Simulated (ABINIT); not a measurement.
# A GW run on TlBiSe2 (R-3m) in ABINIT, with inputs changed

A base run on TlBiSe2 (R-3m), then changed inputs.

Program: ABINIT 10.8.3. Level of theory: LDA and many-body steps on it, plane waves. Results are calculated unless marked as measured.

## (1) The structure

The structure is trigonal, space group R-3m (No. 166). Conventional cell: a = 4.282 Å, b = 4.282 Å, c = 22.755 Å, α = 90.00°, β = 90.00°, γ = 120.00°. Tl has 6 Se at 3.28 Å nearest. Bi has 6 Se at 2.97 Å nearest. Nearest to Se lie 3 Bi at 2.97 Å and 3 Tl at 3.28 Å. Farther neighbours and most contacts between anions are not listed.

The cell and positions are those that the Materials Project relaxed with its own functionals (PBE, PBE+U or r2SCAN), kept fixed. Spin-orbit coupling is left out unless a step names it.

## (2) Screening, 4×4×4 mesh, 86 bands, screening to 87.1 eV

This step: ABINIT 10.8.3; RPA screening on LDA, plane waves, norm-conserving pseudopotentials.

The RPA dielectric matrix is built and inverted for each q.

run.abi

```
acell 3*1.0 Angstrom
rprim 
  2.141164201300 1.236201728000 7.584980690000
  -2.141164201300 1.236201728000 7.584980690000
  0.000000000000 -2.472403456000 7.584980690000
ntypat 3
znucl 81 83 34
natom 4
typat 1 2 3 3
xred 
  0.500000000000 0.500000000000 0.500000000000
  0.000000000000 0.000000000000 0.000000000000
  0.738803630000 0.738803630000 0.738803630000
  0.261196370000 0.261196370000 0.261196370000
pp_dirpath "pseudos"
pseudos "Tl.upf, Bi.upf, Se.upf"
ecut 48
ngkpt 4 4 4
nshiftk 1
shiftk 0 0 0
kptopt 1
chksymbreak 0
istwfk *1
occopt 1
irdwfk 1
optdriver 3
nband 86
ecuteps 3.2
inclvkb 2
awtr 1
symchi 1
indata_prefix "in"
outdata_prefix "out"
tmpdata_prefix "tmp"
```

Run with:

```sh
> OMP_NUM_THREADS=1 mpirun -n 16 abinit run.abi > log
```

Output:

```text
.Version 10.8.3 of ABINIT. v10.8.2 released Aug 2026.

 Symmetries : space group R-3 m (#166); Bravais hR (rhombohedral)
[... echo of the input left out ...]
== DATASET  1 ==================================================================
-   mpi_nproc: 16, omp_nthreads: 1 (-1 if OMP is not activated)

--- !DatasetInfo
iteration_state: {dtset: 1, }
dimensions: {natom: 4, nkpt: 13, mband: 86, nsppol: 1, nspinor: 1, nspden: 1, mpw: 12963, }
cutoff_energies: {ecut:  48.0, pawecutdg:  -1.0, }
electrons: {nelect:   9.20000000E+01, charge:   0.00000000E+00, occopt:   1.00000000E+00, tsmear:   1.00000000E-02, }

 SCREENING: Calculation of the susceptibility and dielectric matrices

 Based on a program developped by R.W. Godby, V. Olevano, G. Onida, and L. Reining.
 Incorporated in ABINIT by V. Olevano, G.-M. Rignanese, and M. Torrent.
.Using double precision arithmetic ; gwpc =  8

[... cell and pseudopotentials left out ...]
--------------------------------------------------------------------------------

 ==== K-mesh for the wavefunctions ====
 Number of points in the irreducible wedge :    13
[... list of points left out ...]
 Together with 12 symmetry operations and time-reversal symmetry
 yields    64 points in the full Brillouin Zone.

 ==== Q-mesh for the screening function ====
 Number of points in the irreducible wedge :    13
[... list of points left out ...]
 Together with 12 symmetry operations and time-reversal symmetry
 yields    64 points in the full Brillouin Zone.

 setmesh: FFT mesh size selected  =    60x   60x   60
          total number of points  =       216000

 vcoul_init : cutoff-mode = AUXILIARY_FUNCTION
 q-points for optical limit:   1
     1)      0.000010    0.000020    0.000030

- screening: taking advantage of time-reversal symmetry
- Maximum band index for partially occupied states nbvw = 46
- Remaining bands to be divided among processors   nbcw = 40
- Number of bands treated by each node ~2

 Number of electrons calculated from density =   92.0000; Expected =   92.0000
 average of density, n =  0.113174
 r_s =    1.2825
 omega_plasma =   32.4510 [eV]

 calculating chi0 at frequencies [eV] :
  1    0.000000E+00    0.000000E+00
  2    0.000000E+00    3.245104E+01

--------------------------------------------------------------------------------
  q-point number  1        q = ( 0.000000, 0.000000, 0.000000) [r.l.u.]
--------------------------------------------------------------------------------
[... chi0 elements left out ...]
 For q-point:  0.000010 0.000020 0.000030
  dielectric constant = 145.2617
  dielectric constant without local fields = 163.6532

  Average fulfillment of the sum rule on Im[epsilon] for q-point    1 :     23.88  [%]
[... wings left out ...]
  q-point number  2        q = ( 0.250000, 0.000000, 0.000000) [r.l.u.]
--------------------------------------------------------------------------------
[... chi0 elements left out ...]
  Average fulfillment of the sum rule on Im[epsilon] for q-point    2 :     29.18  [%]

 [... 11 further q-points ...]
```

The job ended after 4.7 min (16 MPI ranks of Arm Neoverse V1, shared host; peak memory 38 GiB).

This step gave:

```yaml
eps_infinity_with_local_fields_on_this_mesh_along_the_program_s_q_direction: 145.3
the_same_without_local_fields: 163.7
plasma_frequency: 32.45 eV
plane_waves_in_the_screening_matrix: 227
```

Local fields lower ε∞ by 11 %. The value itself is an artefact of the mesh, where one narrow direct gap carries too much weight.

## (3) Base

The self-energy is evaluated for the states that the input lists, and the levels follow from it, in one-shot runs by the linearised quasiparticle equation.

This step: G0W0 on LDA, plane waves, norm-conserving pseudopotentials.

Edit run.abi of step 2 so:

```diff
@@ -25,8 +25,15 @@
 irdwfk 1
-optdriver 3
+optdriver 4
 nband 86
+gwcalctyp 0
+ecutsigx 48
+symsigma 1
+nkptgw 1
+kptgw 
+  0.0000000000 0.0000000000 0.0000000000
+bdgw 
+  44 49
 ecuteps 3.2
-inclvkb 2
-awtr 1
-symchi 1
+irdscr 1
+ppmodel 1
 indata_prefix "in"
```

Output:

```text
.Version 10.8.3 of ABINIT. v10.8.2 released Aug 2026.

 Symmetries : space group R-3 m (#166); Bravais hR (rhombohedral)
[... echo of the input left out ...]
== DATASET  1 ==================================================================
-   mpi_nproc: 16, omp_nthreads: 1 (-1 if OMP is not activated)

--- !DatasetInfo
iteration_state: {dtset: 1, }
dimensions: {natom: 4, nkpt: 13, mband: 86, nsppol: 1, nspinor: 1, nspden: 1, mpw: 12963, }
cutoff_energies: {ecut:  48.0, pawecutdg:  -1.0, }
electrons: {nelect:   9.20000000E+01, charge:   0.00000000E+00, occopt:   1.00000000E+00, tsmear:   1.00000000E-02, }

 SIGMA: Calculation of the GW corrections

 Based on a program developped by R.W. Godby, V. Olevano, G. Onida, and L. Reining.
 Incorporated in ABINIT by V. Olevano, G.-M. Rignanese, and M. Torrent.
.Using double precision arithmetic ; gwpc =  8

[... cell and pseudopotentials left out ...]
--------------------------------------------------------------------------------

 ==== K-mesh for the wavefunctions ====
 Number of points in the irreducible wedge :    13
[... list of points left out ...]
 Together with 12 symmetry operations and time-reversal symmetry
 yields    64 points in the full Brillouin Zone.

 ==== Q-mesh for screening function ====
 Number of points in the irreducible wedge :    13
[... list of points left out ...]
 Together with 12 symmetry operations and time-reversal symmetry
 yields    64 points in the full Brillouin Zone.

 vcoul_init : cutoff-mode = AUXILIARY_FUNCTION
 q-points for optical limit:   1
     1)      0.000010    0.000020    0.000030
 setmesh: FFT mesh size selected  =    96x   96x   96
          total number of points  =       884736

 Number of electrons calculated from density =   92.0000; Expected =   92.0000
 average of density, n =  0.113174
 r_s =    1.2825
 omega_plasma =   32.4510 [eV]

 === KS Band Gaps ===
  >>>> For spin  1
   Minimum direct gap =   0.1141 [eV], located at k-point      :   0.0000  0.0000  0.0000
   Fundamental gap    =   0.1141 [eV], Top of valence bands at :   0.0000  0.0000  0.0000
                                       Bottom of conduction at :   0.0000  0.0000  0.0000
 SIGMA fundamental parameters:
 PLASMON POLE MODEL  1
 number of plane-waves for SigmaX                12963
 number of plane-waves for SigmaC and W            227
 number of plane-waves for wavefunctions         12963
 number of bands                                    86
 number of independent spin polarizations            1
 number of spinorial components                      1
 number of k-points in IBZ                          13
 number of q-points in IBZ                          13
 number of symmetry operations                      12
 number of k-points in BZ                           64
 number of q-points in BZ                           64
 number of frequencies for dSigma/dE                 9
 frequency step for dSigma/dE [eV]                0.25
 number of omega for Sigma on real axis              0
 max omega for Sigma on real axis  [eV]           0.00
 zcut for avoiding poles [eV]                     0.10

 EPSILON^-1 parameters (SCR file):
 dimension of the eps^-1 matrix on file            227
 dimension of the eps^-1 matrix used               227
 number of plane-waves for wavefunctions         12963
 number of bands                                    86
 number of q-points in IBZ                          13
 number of frequencies                               2
 number of real frequencies                          1
 number of imag frequencies                          1

 matrix elements of self-energy operator (all in [eV])

 Perturbative Calculation

--- !SelfEnergy_ee
iteration_state: {dtset: 1, }
kpoint     : [   0.000,    0.000,    0.000, ]
spin       : 1
KS_gap     :    0.114
QP_gap     :    0.025
Delta_QP_KS:   -0.089
data: !SigmaeeData |
     Band     E0 <VxcDFT>   SigX SigC(E0)      Z dSigC/dE  Sig(E)    E-E0       E
       44   4.791 -14.240 -16.227   2.718   0.777  -0.287 -13.671   0.569   5.360
       45   4.791 -14.240 -16.227   2.718   0.777  -0.287 -13.671   0.569   5.360
       46   6.026 -14.657 -15.048   1.463   0.791  -0.264 -13.808   0.849   6.875
       47   6.140 -11.572  -8.475  -2.152   0.804  -0.244 -10.812   0.760   6.900
       48   7.655 -12.440  -8.675  -2.518   0.798  -0.253 -11.444   0.995   8.651
       49   7.655 -12.440  -8.675  -2.518   0.798  -0.253 -11.444   0.995   8.651

== END DATASET(S) ==============================================================
================================================================================

 -outvars: echo values of variables after computation  --------
           etotal      0.0000000000E+00
            nband          86
             nkpt          13
          spgroup         166
 [... the other variables as echoed above ...]

 Calculation completed.
```

Run time: 18 s. Hardware: 16 MPI ranks; peak memory 18 GiB.

Numbers from this step:

| Quantity | Value |
| --- | --- |
| G0W0 gap on the points computed | 0.02500 eV |
| starting gap on the mesh | 0.1143 eV |
| k of the valence top | 0, 0, 0 |
| k of the conduction bottom | 0, 0, 0 |
| Z at the valence top | 0.791 |
| Z at the conduction bottom | 0.804 |
| least direct G0W0 gap on the computed points | 0.02500 eV |

The gap on the mesh goes from 0.11 eV to 0.03 eV, a correction of −0.09 eV.

## (4) Smaller part of the screening matrix

Edit run.abi of step 3 so:

```diff
@@ -35,3 +35,3 @@
   44 49
-ecuteps 3.2
+ecuteps 1.6
 irdscr 1
```

Output:

```text
.Version 10.8.3 of ABINIT. v10.8.2 released Aug 2026.

 Symmetries : space group R-3 m (#166); Bravais hR (rhombohedral)
[... echo of the input left out ...]
== DATASET  1 ==================================================================
-   mpi_nproc: 16, omp_nthreads: 1 (-1 if OMP is not activated)

--- !DatasetInfo
iteration_state: {dtset: 1, }
dimensions: {natom: 4, nkpt: 13, mband: 86, nsppol: 1, nspinor: 1, nspden: 1, mpw: 12963, }
cutoff_energies: {ecut:  48.0, pawecutdg:  -1.0, }
electrons: {nelect:   9.20000000E+01, charge:   0.00000000E+00, occopt:   1.00000000E+00, tsmear:   1.00000000E-02, }

 SIGMA: Calculation of the GW corrections

 Based on a program developped by R.W. Godby, V. Olevano, G. Onida, and L. Reining.
 Incorporated in ABINIT by V. Olevano, G.-M. Rignanese, and M. Torrent.
.Using double precision arithmetic ; gwpc =  8

[... cell and pseudopotentials left out ...]
--------------------------------------------------------------------------------

 ==== K-mesh for the wavefunctions ====
 Number of points in the irreducible wedge :    13
[... list of points left out ...]
 Together with 12 symmetry operations and time-reversal symmetry
 yields    64 points in the full Brillouin Zone.

 ==== Q-mesh for screening function ====
 Number of points in the irreducible wedge :    13
[... list of points left out ...]
 Together with 12 symmetry operations and time-reversal symmetry
 yields    64 points in the full Brillouin Zone.

 vcoul_init : cutoff-mode = AUXILIARY_FUNCTION
 q-points for optical limit:   1
     1)      0.000010    0.000020    0.000030
 setmesh: FFT mesh size selected  =    96x   96x   96
          total number of points  =       884736

 Number of electrons calculated from density =   92.0000; Expected =   92.0000
[...]
number of k-points in BZ                           64
 number of q-points in BZ                           64
 number of frequencies for dSigma/dE                 9
 frequency step for dSigma/dE [eV]                0.25
 number of omega for Sigma on real axis              0
 max omega for Sigma on real axis  [eV]           0.00
 zcut for avoiding poles [eV]                     0.10

 EPSILON^-1 parameters (SCR file):
 dimension of the eps^-1 matrix on file            227
 dimension of the eps^-1 matrix used                81
 number of plane-waves for wavefunctions         12963
 number of bands                                    86
 number of q-points in IBZ                          13
 number of frequencies                               2
 number of real frequencies                          1
 number of imag frequencies                          1

 matrix elements of self-energy operator (all in [eV])

 Perturbative Calculation

--- !SelfEnergy_ee
iteration_state: {dtset: 1, }
kpoint     : [   0.000,    0.000,    0.000, ]
spin       : 1
KS_gap     :    0.114
QP_gap     :   -0.004
Delta_QP_KS:   -0.118
data: !SigmaeeData |
     Band     E0 <VxcDFT>   SigX SigC(E0)      Z dSigC/dE  Sig(E)    E-E0       E
       44   4.791 -14.240 -16.227   2.698   0.782  -0.279 -13.684   0.557   5.348
       45   4.791 -14.240 -16.227   2.698   0.782  -0.279 -13.684   0.557   5.348
       46   6.026 -14.657 -15.048   1.468   0.796  -0.256 -13.799   0.858   6.884
       47   6.140 -11.572  -8.475  -2.179   0.806  -0.240 -10.832   0.740   6.880
       48   7.655 -12.440  -8.675  -2.537   0.801  -0.248 -11.457   0.983   8.638
       49   7.655 -12.440  -8.675  -2.537   0.801  -0.248 -11.457   0.983   8.638

== END DATASET(S) ==============================================================
================================================================================

 -outvars: echo values of variables after computation  --------
           etotal      0.0000000000E+00
            nband          86
             nkpt          13
          spgroup         166
 [... the other variables as echoed above ...]

 Calculation completed.
```

Wall time 17 s (16 MPI ranks); peak memory 18 GiB.

This step gave:

```yaml
g0w0_gap_on_the_points_computed: -0.004000 eV
starting_gap_on_the_mesh: 0.1143 eV
k_of_the_valence_top: 0, 0, 0
k_of_the_conduction_bottom: 0, 0, 0
z_at_the_valence_top: 0.796
z_at_the_conduction_bottom: 0.806
least_direct_g0w0_gap_on_the_computed_points: -0.004000 eV
```

## (5) Fewer bands in the self-energy

Edit run.abi of step 4 so:

```diff
@@ -26,3 +26,3 @@
 optdriver 4
-nband 86
+nband 56
 gwcalctyp 0
@@ -35,3 +35,3 @@
   44 49
-ecuteps 1.6
+ecuteps 3.2
 irdscr 1
```

Output:

```text
.Version 10.8.3 of ABINIT. v10.8.2 released Aug 2026.

 Symmetries : space group R-3 m (#166); Bravais hR (rhombohedral)
[... echo of the input left out ...]
== DATASET  1 ==================================================================
-   mpi_nproc: 16, omp_nthreads: 1 (-1 if OMP is not activated)

--- !DatasetInfo
iteration_state: {dtset: 1, }
dimensions: {natom: 4, nkpt: 13, mband: 56, nsppol: 1, nspinor: 1, nspden: 1, mpw: 12963, }
cutoff_energies: {ecut:  48.0, pawecutdg:  -1.0, }
electrons: {nelect:   9.20000000E+01, charge:   0.00000000E+00, occopt:   1.00000000E+00, tsmear:   1.00000000E-02, }

 SIGMA: Calculation of the GW corrections

 Based on a program developped by R.W. Godby, V. Olevano, G. Onida, and L. Reining.
 Incorporated in ABINIT by V. Olevano, G.-M. Rignanese, and M. Torrent.
.Using double precision arithmetic ; gwpc =  8

[... cell and pseudopotentials left out ...]
--------------------------------------------------------------------------------

 ==== K-mesh for the wavefunctions ====
 Number of points in the irreducible wedge :    13
[... list of points left out ...]
 Together with 12 symmetry operations and time-reversal symmetry
 yields    64 points in the full Brillouin Zone.

 ==== Q-mesh for screening function ====
 Number of points in the irreducible wedge :    13
[... list of points left out ...]
 Together with 12 symmetry operations and time-reversal symmetry
 yields    64 points in the full Brillouin Zone.

 vcoul_init : cutoff-mode = AUXILIARY_FUNCTION
 q-points for optical limit:   1
     1)      0.000010    0.000020    0.000030
 setmesh: FFT mesh size selected  =    96x   96x   96
          total number of points  =       884736

 Number of electrons calculated from density =   92.0000; Expected =   92.0000
[...]
number of k-points in BZ                           64
 number of q-points in BZ                           64
 number of frequencies for dSigma/dE                 9
 frequency step for dSigma/dE [eV]                0.25
 number of omega for Sigma on real axis              0
 max omega for Sigma on real axis  [eV]           0.00
 zcut for avoiding poles [eV]                     0.10

 EPSILON^-1 parameters (SCR file):
 dimension of the eps^-1 matrix on file            227
 dimension of the eps^-1 matrix used               227
 number of plane-waves for wavefunctions         12963
 number of bands                                    86
 number of q-points in IBZ                          13
 number of frequencies                               2
 number of real frequencies                          1
 number of imag frequencies                          1

 matrix elements of self-energy operator (all in [eV])

 Perturbative Calculation

--- !SelfEnergy_ee
iteration_state: {dtset: 1, }
kpoint     : [   0.000,    0.000,    0.000, ]
spin       : 1
KS_gap     :    0.114
QP_gap     :   -0.024
Delta_QP_KS:   -0.138
data: !SigmaeeData |
     Band     E0 <VxcDFT>   SigX SigC(E0)      Z dSigC/dE  Sig(E)    E-E0       E
       44   4.791 -14.240 -16.227   3.531   0.791  -0.265 -13.019   1.221   6.012
       45   4.791 -14.240 -16.227   3.531   0.791  -0.265 -13.019   1.221   6.012
       46   6.026 -14.657 -15.048   2.285   0.806  -0.241 -13.131   1.527   7.553
       47   6.140 -11.572  -8.475  -1.401   0.818  -0.222 -10.183   1.388   7.529
       48   7.655 -12.440  -8.675  -1.532   0.818  -0.223 -10.615   1.825   9.480
       49   7.655 -12.440  -8.675  -1.532   0.818  -0.223 -10.615   1.825   9.480

== END DATASET(S) ==============================================================
================================================================================

 -outvars: echo values of variables after computation  --------
           etotal      0.0000000000E+00
            nband          56
             nkpt          13
          spgroup         166
 [... the other variables as echoed above ...]

 Calculation completed.
```

The job ended after 18 s (16 MPI ranks; peak memory 18 GiB).

This step gave:

```yaml
g0w0_gap_on_the_points_computed: -0.02400 eV
starting_gap_on_the_mesh: 0.1143 eV
k_of_the_valence_top: 0, 0, 0
k_of_the_conduction_bottom: 0, 0, 0
z_at_the_valence_top: 0.806
z_at_the_conduction_bottom: 0.818
least_direct_g0w0_gap_on_the_computed_points: -0.02400 eV
```

## (6) No symmetry in the self-energy

Edit run.abi of step 5 so:

```diff
@@ -26,6 +26,6 @@
 optdriver 4
-nband 56
+nband 86
 gwcalctyp 0
 ecutsigx 48
-symsigma 1
+symsigma 0
 nkptgw 1
```

Output:

```text
.Version 10.8.3 of ABINIT. v10.8.2 released Aug 2026.

 Symmetries : space group R-3 m (#166); Bravais hR (rhombohedral)
[... echo of the input left out ...]
== DATASET  1 ==================================================================
-   mpi_nproc: 16, omp_nthreads: 1 (-1 if OMP is not activated)

--- !DatasetInfo
iteration_state: {dtset: 1, }
dimensions: {natom: 4, nkpt: 13, mband: 86, nsppol: 1, nspinor: 1, nspden: 1, mpw: 12963, }
cutoff_energies: {ecut:  48.0, pawecutdg:  -1.0, }
[...]
47   6.140 -11.572  -8.475  -2.152   0.804  -0.244 -10.812   0.760   6.900
       48   7.655 -12.440  -8.675  -2.518   0.798  -0.253 -11.444   0.995   8.651
       49   7.655 -12.440  -8.675  -2.517   0.798  -0.253 -11.444   0.995   8.651

== END DATASET(S) ==============================================================
================================================================================

 -outvars: echo values of variables after computation  --------
           etotal      0.0000000000E+00
            nband          86
             nkpt          13
          spgroup         166
 [... the other variables as echoed above ...]

 Calculation completed.
```

The job ended after 66 s (16 MPI ranks; peak memory 18 GiB; 18 min of CPU time).

Numbers from this step:

- G0W0 gap on the points computed: 0.02500 eV
- starting gap on the mesh: 0.1143 eV
- k of the valence top: 0, 0, 0
- k of the conduction bottom: 0, 0, 0
- least direct G0W0 gap on the computed points: 0.02500 eV

Against G0W0 in ABINIT (4×4×4 mesh, 86 bands, screening to 87.1 eV, Godby-Needs plasmon pole), the gap moves by +0.000 eV.

[end of part 1 of 2]

[Paths, hosts, dates, memory and timing lines, banners, echoed tables and standing remarks are left out of the program output.]

[Logs are printed without paths, hosts, clocks, repeated set-up lines and the standing remarks that a program may print on its own settings, such as how far it seeks lower states.]

[Runs of the session that timed out or met a known fault of the program may be left out.]

[Hosts, paths, dates, database ids (printed as entryN), source tags and the programs' standing remarks are cut or masked in the printed files.]

[G0W0 gaps are taken among the corrected bands and points alone; a level outside them can change the order at an edge.]

[Where the unnamed code stands beside ABINIT at settings called matched, ABINIT's density can come from a denser mesh and the files from another edition; pairs whose starting gaps differed by over 0.03 eV were left out, so agreement reads better than it is.]
